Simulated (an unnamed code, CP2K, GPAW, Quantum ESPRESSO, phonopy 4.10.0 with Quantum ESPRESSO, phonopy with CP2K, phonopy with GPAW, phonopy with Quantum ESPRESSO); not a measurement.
# BaH2 (P6_3/mmc): frozen phonons in the unit cell

Wanted: relaxed cell and Γ modes of BaH2 (P6_3/mmc), from more than one program.

Calculated with Quantum ESPRESSO 7.5; DFT LDA, plane waves, GBRV ultrasoft pseudopotentials (first level).

**1. The starting structure**

The structure is hexagonal, space group P6_3/mmc (No. 194). The conventional cell has a = 4.462 Å, b = 4.462 Å, c = 6.055 Å, α = 90.00°, β = 90.00°, γ = 120.00°. Nearest to Ba lie 11 H at 2.58 to 3.03 Å. Nearest to H lie 5 Ba at 2.58 to 3.03 Å and 6 H at 2.99 Å. Nearest to H lie 6 Ba at 2.99 Å and 8 H at 2.99 to 3.03 Å. Farther neighbours are not listed.

**2. A first look**

A cheap run with smearing and empty bands tells whether the crystal has a gap, which sets the smearing width and the k meshes later on.

This step: DFT LDA, scalar-relativistic, plane waves, PAW; PAW set soft_1 (unnamed code).

Input file input.yaml:

```yaml
crystal:
  lattice:
    - [4.4620250523, 0.0, 0.0]
    - [-2.2310125262, 3.8642270477, 0.0]
    - [0.0, 0.0, 6.05529259]
  atoms:
    - { symbol: Ba, position: [0.66666667, 0.33333333, 0.75] }
    - { symbol: Ba, position: [0.33333333, 0.66666667, 0.25] }
    - { symbol: H, position: [0.33333333, 0.66666667, 0.75] }
    - { symbol: H, position: [0.66666667, 0.33333333, 0.25] }
    - { symbol: H, position: [0.0, 0.0, 0.5] }
    - { symbol: H, position: [0.0, 0.0, 0.0] }
kpoints:
  mp_grid: { grid: [6, 6, 4] }
hamiltonian:
  xc: lda
  pseudopotentials: { kind: paw, paw: { folder: soft_1 }, xc_functional: pbe }
scf:
  occupations: { method: gaussian, width: 0.1 }
output:
  forces: true
  stress: true
  eigenvalues: true
```

Command:

```console
> dft run input.yaml --threads 4 --pin off --max-ram 9216MiB --backend cpu --events-out ev --progress --plain --runs-dir out
```

Numbers of over 12 decimals in the logs are rounded to 6 here.

The log of the run:

```text
Engine: dft, aarch64-unknown-linux-gnu
Pseudopotentials: kind: paw
Pseudopotential: Ba, paw, valence charge 10, recommended cutoff 420 eV (normal), soft_1/Ba.paw
Pseudopotential: H, paw, valence charge 1, recommended cutoff 420 eV (normal), soft_1/H.paw
Functional definition: SPW92
  exchange = slater_x
  correlation = pw_c
Crystal: 6 atoms, lattice volume = 104.407 Å³
Basis set: ecut = 420 eV, 2055 PW (Γ)
Bands: 18, of which v1, the nominal top of the filled ones, is band 12 counted from 1 (11 counted from 0)
Symmetry: 24 space group operations
Space group: P63/mmc (ITA 194), of the structure as read, at distance tolerance 4.7e-5 Å
k-points: 21 of 144
Non-local potential: Ba, projectors of the file, l = 0: 3, l = 1: 2, l = 2: 2, l = 3: 2
Non-local potential: H, projectors of the file, l = 0: 2, l = 1: 1
PAW form: soft (Blöchl's): semilocal exchange-correlation on the pseudo side does not see the compensation charge
[...]
atom   1  Ba    -0.00000000    -0.00000000     0.00000000
  atom   2  Ba     0.00000000     0.00000000     0.00000000
  atom   3  H     -0.00000000    -0.00000000     0.00000000
  atom   4  H      0.00000000     0.00000000     0.00000000
  atom   5  H      0.00000000     0.00000000     0.00000000
  atom   6  H      0.00000000     0.00000000    -0.00000000
  max |Σ_I F_I| component: 1.04e-17 eV/Å
--- Stress (GPa, compression-positive) ---
       -3.538164       0.000000       0.000000
        0.000000      -3.538164       0.000000
        0.000000       0.000000      -3.463539
  P = ⅓ Tr σ = -3.5133 GPa (-35.133 kbar)
--- Band table (eV; the first three rows and the last of 21) ---
  k-point 0: bands = [... 8 lower, 1.6978, 3.0875, 5.5636, 6.0014, 8.7183, 8.7183, 9.6736, 9.6736, ... 1 higher]
  k-point 1: bands = [... 8 lower, 2.0516, 3.1228, 5.3959, 5.9491, 8.4991, 8.4991, 9.1585, 9.1585, ... 1 higher]
  k-point 2: bands = [... 8 lower, 2.7745, 2.7745, 5.5523, 5.5523, 8.5859, 8.5859, 8.5859, 8.5859, ... 1 higher]
  k-point 20: bands = [... 8 lower, 4.2890, 4.2890, 4.5284, 4.5284, 7.4491, 7.4491, 10.2654, 10.2654, ... 1 higher]
[key lines of the parts left out:]
SCF converged after 6 iterations
Free energy (F): -11625.118968 eV
Fermi energy:    6.720529 eV
```

Elapsed: 0.68 s, on 4 threads of Arm Neoverse V2, shared host; peak memory 0.36 GiB.

Numbers from this step:

```yaml
pressure: -3.513 GPa
gap_on_the_k_mesh: 1.448 eV
volume_per_atom: 17.40 Å³
```

A gap of 1.4 eV opens on this mesh, so the crystal is taken as an insulator; the start stands at -3.5 GPa.

**3. Relaxing the cell, Quantum ESPRESSO LDA**

A level has its own equilibrium cell, which is sought here; levels that aren't relaxed below take the first one's cell. Plane waves with GBRV ultrasoft potentials: the basis doesn't move with the atoms and converges with the cutoff.

This step: DFT LDA, plane waves, GBRV ultrasoft pseudopotentials (Quantum ESPRESSO 7.5).

Input file relax.py:

```python
import os
import numpy as np
from ase.io import read, write
from ase.calculators.espresso import Espresso, EspressoProfile
from ase.constraints import FixSymmetry
from ase.optimize import BFGS
from ase.filters import FrechetCellFilter

def calculator(label):
    return Espresso(profile=EspressoProfile(command='mpirun -n 4 pw.x -nk 4', pseudo_dir=os.path.abspath('pseudo')), directory=label,
                    pseudopotentials={'Ba': 'Ba.upf', 'H': 'H.upf'}, kpts=(6, 6, 4),
                    input_data=dict(ecutwfc=54.0, ecutrho=324.0, occupations='smearing', smearing='gaussian', degauss=0.002, conv_thr=1e-10,
                                    mixing_beta=0.7, electron_maxstep=200, tprnfor=True, tstress=True))

atoms = read('POSCAR')
atoms.set_constraint(FixSymmetry(atoms, symprec=1e-3))
atoms.calc = calculator('relax')
opt = BFGS(FrechetCellFilter(atoms), trajectory='relax.traj')
if not opt.run(fmax=0.002, steps=80):
    raise RuntimeError('relaxation not converged')
print('cell', atoms.cell.cellpar().round(4), 'volume per atom', round(atoms.get_volume() / len(atoms), 4))
```

Input file POSCAR:

```
Ba H 
 1.0000000000000000
     4.4620250522999996    0.0000000000000000    0.0000000000000000
    -2.2310125261999998    3.8642270477000000    0.0000000000000000
     0.0000000000000000    0.0000000000000000    6.0552925899999996
 Ba  H  
   2   4
Direct
  0.6666666700000000  0.3333333300000000  0.7499999999999999
  0.3333333300000000  0.6666666700000000  0.2500000000000000
  0.3333333300000000  0.6666666700000000  0.7499999999999999
  0.6666666700000000  0.3333333300000000  0.2500000000000000
  0.0000000000000000  0.0000000000000000  0.5000000000000000
  0.0000000000000000  0.0000000000000000  0.0000000000000000
```

Command:

```console
> python relax.py
```

The log of the run:

```text
[banners, grids, parts of the stress and lines that vanish by symmetry left out]
[clock times left out]
Step          Energy          fmax
BFGS:    0    -1979.970038        0.357006
BFGS:    1    -1979.975356        0.348610
BFGS:    2    -1980.071549        0.104469
BFGS:    3    -1980.072767        0.125048
[...]
BFGS:    8    -1980.085864        0.004918
BFGS:    9    -1980.085870        0.000172
cell [  4.3583   4.3583   5.7094  90.      90.     120.    ] volume per atom 15.6531
```

Step by step:

| step | energy less that of the first step (eV) | volume (Å³) |
| --- | --- | --- |
| 1 | 0.0000 | 104.41 |
| 2 | -0.0053 | 104.14 |
| 3 | -0.1015 | 94.27 |
| 4 | -0.1027 | 95.03 |
| 5 | -0.1031 | 95.10 |
| 6 | -0.1098 | 95.60 |
| 7 | -0.1138 | 95.20 |
| 8 | -0.1156 | 94.33 |
| 9 | -0.1158 | 93.97 |
| 10 | -0.1158 | 93.92 |

```csv
"conventional cell, symmetrised",before,after,change
a (Å),4.462,4.358,-2.3 %
b (Å),4.462,4.358,-2.3 %
c (Å),6.055,5.709,-5.7 %
volume (Å³/atom),17.40,15.65,-10.0 %
```

Final coordinates:

```
CELL_PARAMETERS angstrom
4.35828 0.00000 0.00000
-2.17914 3.77438 0.00000
0.00000 0.00000 5.70940
ATOMIC_POSITIONS crystal
Ba 0.66667 0.33333 0.75000
Ba 0.33333 0.66667 0.25000
H 0.33333 0.66667 0.75000
H 0.66667 0.33333 0.25000
H 0.00000 0.00000 0.50000
H 0.00000 0.00000 0.00000
```

Worked out from the results:

- volume per atom: 15.65 Å³

The cutoff is raised for this step, since the stress converges more slowly than the forces and a low one would shrink the cell.

**4. Displaced cells, Quantum ESPRESSO LDA (own cell)**

At the zone centre all cells move alike, so single atoms of the unit cell are moved, by 0.03 Å along the few directions that symmetry leaves unlike.

Input file forces.py:

```python
import os
import numpy as np
from ase.io import read, write
from ase.calculators.espresso import Espresso, EspressoProfile
from glob import glob

def calculator(label):
    return Espresso(profile=EspressoProfile(command='mpirun -n 4 pw.x -nk 4', pseudo_dir=os.path.abspath('pseudo')), directory=label,
                    pseudopotentials={'Ba': 'Ba.upf', 'H': 'H.upf'}, kpts=(6, 6, 4),
                    input_data=dict(ecutwfc=40.0, ecutrho=240.0, occupations='smearing', smearing='gaussian', degauss=0.002, conv_thr=1e-10,
                                    mixing_beta=0.7, electron_maxstep=200, tprnfor=True, tstress=False))

forces = []
for name in sorted(glob('POSCAR-*')):
    atoms = read(name, format='vasp')
    atoms.calc = calculator(name.replace('POSCAR', 'disp'))
    forces.append(atoms.get_forces())
    print(name, 'energy', round(atoms.get_potential_energy(), 6), 'eV  largest force', round(float(abs(forces[-1]).max()), 5), 'eV/A', flush=True)
np.save('forces.npy', np.array(forces))
```

Input file POSCAR:

```
Ba H 
 1.0000000000000000
     4.3582776971437243    0.0000000000000000    0.0000000000000000
    -2.1791388735718624    3.7743791880398510    0.0000000000000000
     0.0000000000000000    0.0000000000000000    5.7094046999999986
 Ba  H  
   2   4
Direct
  0.6666666666666667  0.3333333333333334  0.7499999999999999
  0.3333333333333334  0.6666666666666667  0.2500000000000000
  0.3333333333333334  0.6666666666666667  0.7499999999999999
  0.6666666666666667  0.3333333333333334  0.2500000000000000
  0.0000000000000000  0.0000000000000000  0.4999999999999999
  0.0000000000000000  0.0000000000000000  0.0000000000000000
```

Input file displace.py:

```python
import phonopy
from phonopy.interface.calculator import read_crystal_structure, write_supercells_with_displacements

cell, info = read_crystal_structure('POSCAR', interface_mode='vasp')
ph = phonopy.Phonopy(cell, supercell_matrix=[1, 1, 1], primitive_matrix='P')
ph.generate_displacements(distance=0.03)
write_supercells_with_displacements('vasp', ph.supercell, ph.supercells_with_displacements)
ph.save('phonopy_disp.yaml')
print(len(ph.supercells_with_displacements), 'displaced supercells of', len(ph.supercell), 'atoms')
```

Command:

```console
> python displace.py
> python forces.py
```

The log of the run:

```text
POSCAR-001 energy -1980.077308 eV  largest force 0.09689 eV/A
POSCAR-002 energy -1980.078442 eV  largest force 0.06292 eV/A
POSCAR-003 energy -1980.078528 eV  largest force 0.04032 eV/A
```

The largest force components lie between 0.040 and 0.097 eV/Å. The forces are taken at 40 Ry, well under the cutoff of the relaxation, so they carry a larger basis error.

**5. Force constants by phonopy, Quantum ESPRESSO LDA (own cell)**

Forces over shifts give the constants, symmetry fills in the rest, and the drift of the forces is removed so that the acoustic modes vanish at Γ.

Input file phonons.py:

```python
import numpy as np
import phonopy

ph = phonopy.load('phonopy_disp.yaml', produce_fc=False, is_nac=False)
f = np.load('forces.npy')
ph.forces = f - f.mean(axis=1, keepdims=True)
ph.produce_force_constants()
ph.symmetrize_force_constants()
ph.run_qpoints([[0, 0, 0]])
print('THz', np.round(ph.qpoints.frequencies[0], 3))
ph.set_irreps([0, 0, 0], degeneracy_tolerance=0.05)
ph.show_irreps()
```

Command:

```console
> python phonons.py
```

The log of the run:

```text
THz [-0.    -0.     0.     2.441  2.441  3.348 10.028 13.558 15.002 15.002
 15.409 15.409 17.781 22.539 29.249 29.249 29.265 29.265]

-------------------------------
  Irreducible representations
-------------------------------
q-point: [0. 0. 0.]
Point group: 6/mmm
Point group at q-point: 6/mmm

Original rotation matrices:

     1         2         3         4         5         6
 --------  --------  --------  --------  --------  --------
  1  0  0  -1  0  0   1 -1  0  -1  1  0   0 -1  0   0  1  0
  0  1  0   0 -1  0   1  0  0  -1  0  0   1 -1  0  -1  1  0
  0  0  1   0  0 -1   0  0  1   0  0 -1   0  0  1   0  0 -1

     7         8         9        10        11        12
 --------  --------  --------  --------  --------  --------
 -1  0  0   1  0  0  -1  1  0   1 -1  0   0  1  0   0 -1  0
  0 -1  0   0  1  0  -1  0  0   1  0  0  -1  1  0   1 -1  0
  0  0  1   0  0 -1   0  0  1   0  0 -1   0  0  1   0  0 -1

    13        14        15        16        17        18
 --------  --------  --------  --------  --------  --------
  0 -1  0   0  1  0  -1  0  0   1  0  0  -1  1  0   1 -1  0
 -1  0  0   1  0  0  -1  1  0   1 -1  0   0  1  0   0 -1  0
  0  0 -1   0  0  1   0  0 -1   0  0  1   0  0 -1   0  0  1

    19        20        21        22        23        24
 --------  --------  --------  --------  --------  --------
  0  1  0   0 -1  0   1  0  0  -1  0  0   1 -1  0  -1  1  0
  1  0  0  -1  0  0   1 -1  0  -1  1  0   0 -1  0   0  1  0
  0  0 -1   0  0  1   0  0 -1   0  0  1   0  0 -1   0  0  1

Transformation matrix:

 1.000  0.000  0.000
 0.000  1.000  0.000
 0.000  0.000  1.000

Rotation matrices after transformation matrix:

     E         i        C6        S3        C3        S6
 --------  --------  --------  --------  --------  --------
  1  0  0  -1  0  0   1 -1  0  -1  1  0   0 -1  0   0  1  0
  0  1  0   0 -1  0   1  0  0  -1  0  0   1 -1  0  -1  1  0
  0  0  1   0  0 -1   0  0  1   0  0 -1   0  0  1   0  0 -1

    C2        sgh       C3        S6        C6        S3
 --------  --------  --------  --------  --------  --------
 -1  0  0   1  0  0  -1  1  0   1 -1  0   0  1  0   0 -1  0
  0 -1  0   0  1  0  -1  0  0   1  0  0  -1  1  0   1 -1  0
  0  0  1   0  0 -1   0  0  1   0  0 -1   0  0  1   0  0 -1

   C2''       sgv       C2'       sgd      C2''       sgv
 --------  --------  --------  --------  --------  --------
  0 -1  0   0  1  0  -1  0  0   1  0  0  -1  1  0   1 -1  0
 -1  0  0   1  0  0  -1  1  0   1 -1  0   0  1  0   0 -1  0
  0  0 -1   0  0  1   0  0 -1   0  0  1   0  0 -1   0  0  1

    C2'       sgd      C2''       sgv       C2'       sgd
 --------  --------  --------  --------  --------  --------
  0  1  0   0 -1  0   1  0  0  -1  0  0   1 -1  0  -1  1  0
  1  0  0  -1  0  0   1 -1  0  -1  1  0   0 -1  0   0  1  0
  0  0 -1   0  0  1   0  0 -1   0  0  1   0  0 -1   0  0  1

Character table:

  1 (  -0.000): Not found. Try adjusting tolerance value in IRREPS.
    ( 3,   0.0) ( 3, 180.0) ( 2,   0.0) ( 2, 180.0) ( 0,   0.0) ( 0,   0.0)
    ( 1, 180.0) ( 1,   0.0) ( 0,   0.0) ( 0,   0.0) ( 2,   0.0) ( 2, 180.0)
    ( 1, 180.0) ( 1,   0.0) ( 1, 180.0) ( 1,   0.0) ( 1, 180.0) ( 1,   0.0)
    ( 1, 180.0) ( 1,   0.0) ( 1, 180.0) ( 1,   0.0) ( 1, 180.0) ( 1,   0.0)

  4 (   2.441): E2g
    ( 2,   0.0) ( 2,   0.0) ( 1, 180.0) ( 1, 180.0) ( 1, 180.0) ( 1, 180.0)
    ( 2,   0.0) ( 2,   0.0) ( 1, 180.0) ( 1, 180.0) ( 1, 180.0) ( 1, 180.0)
    ( 0,   0.0) ( 0,   0.0) ( 0,   0.0) ( 0,   0.0) ( 0,   0.0) ( 0,   0.0)
    ( 0,   0.0) ( 0,   0.0) ( 0,   0.0) ( 0,   0.0) ( 0,   0.0) ( 0,   0.0)

  6 (   3.348): B1g
    ( 1,   0.0) ( 1,   0.0) ( 1, 180.0) ( 1, 180.0) ( 1,   0.0) ( 1,   0.0)
    ( 1, 180.0) ( 1, 180.0) ( 1,   0.0) ( 1,   0.0) ( 1, 180.0) ( 1, 180.0)
    ( 1, 180.0) ( 1, 180.0) ( 1,   0.0) ( 1,   0.0) ( 1, 180.0) ( 1, 180.0)
    ( 1,   0.0) ( 1,   0.0) ( 1, 180.0) ( 1, 180.0) ( 1,   0.0) ( 1,   0.0)

  7 (  10.028): A2u
    ( 1,   0.0) ( 1, 180.0) ( 1,   0.0) ( 1, 180.0) ( 1,   0.0) ( 1, 180.0)
    ( 1,   0.0) ( 1, 180.0) ( 1,   0.0) ( 1, 180.0) ( 1,   0.0) ( 1, 180.0)
    ( 1, 180.0) ( 1,   0.0) ( 1, 180.0) ( 1,   0.0) ( 1, 180.0) ( 1,   0.0)
    ( 1, 180.0) ( 1,   0.0) ( 1, 180.0) ( 1,   0.0) ( 1, 180.0) ( 1,   0.0)

  8 (  13.558): B1g
[...]
9 (  15.002): E1u
[...]
11 (  15.409): E2u
[...]
13 (  17.781): A2u
[...]
14 (  22.539): B2u
    ( 1,   0.0) ( 1, 180.0) ( 1, 180.0) ( 1,   0.0) ( 1,   0.0) ( 1, 180.0)
    ( 1, 180.0) ( 1,   0.0) ( 1,   0.0) ( 1, 180.0) ( 1, 180.0) ( 1,   0.0)
    ( 1,   0.0) ( 1, 180.0) ( 1, 180.0) ( 1,   0.0) ( 1,   0.0) ( 1, 180.0)
    ( 1, 180.0) ( 1,   0.0) ( 1,   0.0) ( 1, 180.0) ( 1, 180.0) ( 1,   0.0)

 15 (  29.249): Not found. Try adjusting tolerance value in IRREPS.
    ( 4,   0.0) ( 0,   0.0) ( 0,   0.0) ( 2, 180.0) ( 2, 180.0) ( 0,   0.0)
    ( 0,   0.0) ( 4,   0.0) ( 2, 180.0) ( 0,   0.0) ( 0,   0.0) ( 2, 180.0)
    ( 0,   0.0) ( 0,   0.0) ( 0,   0.0) ( 0,   0.0) ( 0,   0.0) ( 0,   0.0)
    ( 0,   0.0) ( 0,   0.0) ( 0,   0.0) ( 0,   0.0) ( 0,   0.0) ( 0,   0.0)
```

Worked out from the results:

* highest optical zone-centre mode (no LO-TO term): 976.2 cm⁻¹
* lowest optical zone-centre mode: 81.41 cm⁻¹

No LO-TO term; unit eigenvectors of the mass-weighted matrix. The modes at Γ (shares of kinetic energy by element, %):

```csv
mode,frequency (cm⁻¹),Ba %,H %
1,0.0,99,1
2,0.0,99,1
3,0.0,99,1
4,81.4,100,0
5,81.4,100,0
6,111.7,100,0
7,334.5,1,99
8,452.2,0,100
9,500.4,1,99
10,500.4,1,99
11,514.0,0,100
12,514.0,0,100
13,593.1,1,99
14,751.8,0,100
15,975.6,0,100
16,975.6,0,100
17,976.2,0,100
18,976.2,0,100
```

Displacements in mode 5 (81.4 cm⁻¹), the largest set to 1:
```
Ba1 -1.00 -0.06  0.00
Ba2  1.00  0.06  0.00
H3  -0.69 -0.04  0.00
H4   0.69  0.04  0.00
H5   0.00  0.00  0.00
H6   0.00  0.00  0.00
```

Displacements in mode 17 (976.2 cm⁻¹), the largest set to 1:
```
Ba1 -0.01  0.00  0.00
Ba2 -0.01  0.00  0.00
H3   1.00 -0.27  0.00
H4   1.00 -0.27  0.00
H5  -0.22  0.06  0.00
H6  -0.22  0.06  0.00
```

The lowest optical mode at Γ lies at 81 cm⁻¹.

**6. The level's own cell, GPAW LDA**

A level has its own equilibrium cell, which is sought here; levels that aren't relaxed below take the first one's cell. Plane waves don't move with the atoms and converge with the cutoff; the PAW setups add fixed atomic parts.

This step: DFT LDA, scalar-relativistic, plane waves, GPAW PAW setups (GPAW 26.7.0).

Input file relax.py:

```python
import os
import numpy as np
from ase.io import read, write
from gpaw import GPAW, PW, FermiDirac
from ase.constraints import FixSymmetry
from ase.optimize import BFGS
from ase.filters import FrechetCellFilter

def calculator(label):
    return GPAW(mode=PW(850), xc='LDA', kpts={'size': (6, 6, 4), 'gamma': True}, occupations=FermiDirac(0.01),
                convergence={'forces': 1e-4, 'density': 1e-7}, maxiter=200, txt=label + '.txt')

atoms = read('POSCAR')
atoms.set_constraint(FixSymmetry(atoms, symprec=1e-3))
atoms.calc = calculator('relax')
opt = BFGS(FrechetCellFilter(atoms), trajectory='relax.traj')
if not opt.run(fmax=0.002, steps=80):
    raise RuntimeError('relaxation not converged')
print('cell', atoms.cell.cellpar().round(4), 'volume per atom', round(atoms.get_volume() / len(atoms), 4))
```

POSCAR is that of step 4.

Command:

```console
> mpirun -n 4 gpaw python relax.py
```

The log of the run:

```text
[clock times left out]
Step          Energy          fmax
BFGS:    0      -21.656246        0.030190
BFGS:    1      -21.656279        0.029580
BFGS:    2      -21.656852        0.008831
BFGS:    3      -21.656854        0.008561
BFGS:    4      -21.656907        0.005221
BFGS:    5      -21.656919        0.002696
BFGS:    6      -21.656920        0.000407
cell [  4.365    4.365    5.7342  90.      90.     120.    ] volume per atom 15.7698
cell [  4.365    4.365    5.7342  90.      90.     120.    ] volume per atom 15.7698
cell [  4.365    4.365    5.7342  90.      90.     120.    ] volume per atom 15.7698
cell [  4.365    4.365    5.7342  90.      90.     120.    ] volume per atom 15.7698
```

Hardware: 4 MPI ranks.

Relaxation path:

| step | energy less that of the first step (eV) | volume (Å³) |
| --- | --- | --- |
| 1 | 0.0000 | 93.92 |
| 2 | 0.0000 | 93.94 |
| 3 | -0.0006 | 94.56 |
| 4 | -0.0006 | 94.56 |
| 5 | -0.0007 | 94.65 |
| 6 | -0.0007 | 94.65 |
| 7 | -0.0007 | 94.62 |

| conventional cell, symmetrised | before | after | change |
| --- | --- | --- | --- |
| a (Å) | 4.358 | 4.365 | +0.2 % |
| b (Å) | 4.358 | 4.365 | +0.2 % |
| c (Å) | 5.709 | 5.734 | +0.4 % |
| volume (Å³/atom) | 15.65 | 15.77 | +0.7 % |

Final coordinates:

```
CELL_PARAMETERS angstrom
4.36501 0.00000 0.00000
-2.18251 3.78021 0.00000
0.00000 0.00000 5.73423
ATOMIC_POSITIONS crystal
Ba 0.66667 0.33333 0.75000
Ba 0.33333 0.66667 0.25000
H 0.33333 0.66667 0.75000
H 0.66667 0.33333 0.25000
H 0.00000 0.00000 0.50000
H 0.00000 0.00000 0.00000
```

Numbers from this step:

```yaml
volume_per_atom: 15.77 Å³
```

Its volume is 0.7 % above that of the first level. The cutoff is raised for this step, since the stress converges more slowly than the forces and a low one would shrink the cell.

(Continued in part 2 of 2.)

[Host names and launcher messages were left out of these logs when they were recorded.]

[Logs are printed without paths, hosts, clocks, repeated set-up lines and the standing remarks that a program may print on its own settings, such as how far it seeks lower states.]

[Hosts, paths, dates, database ids (printed as entryN), source tags and the programs' standing remarks are cut or masked in the printed files.]
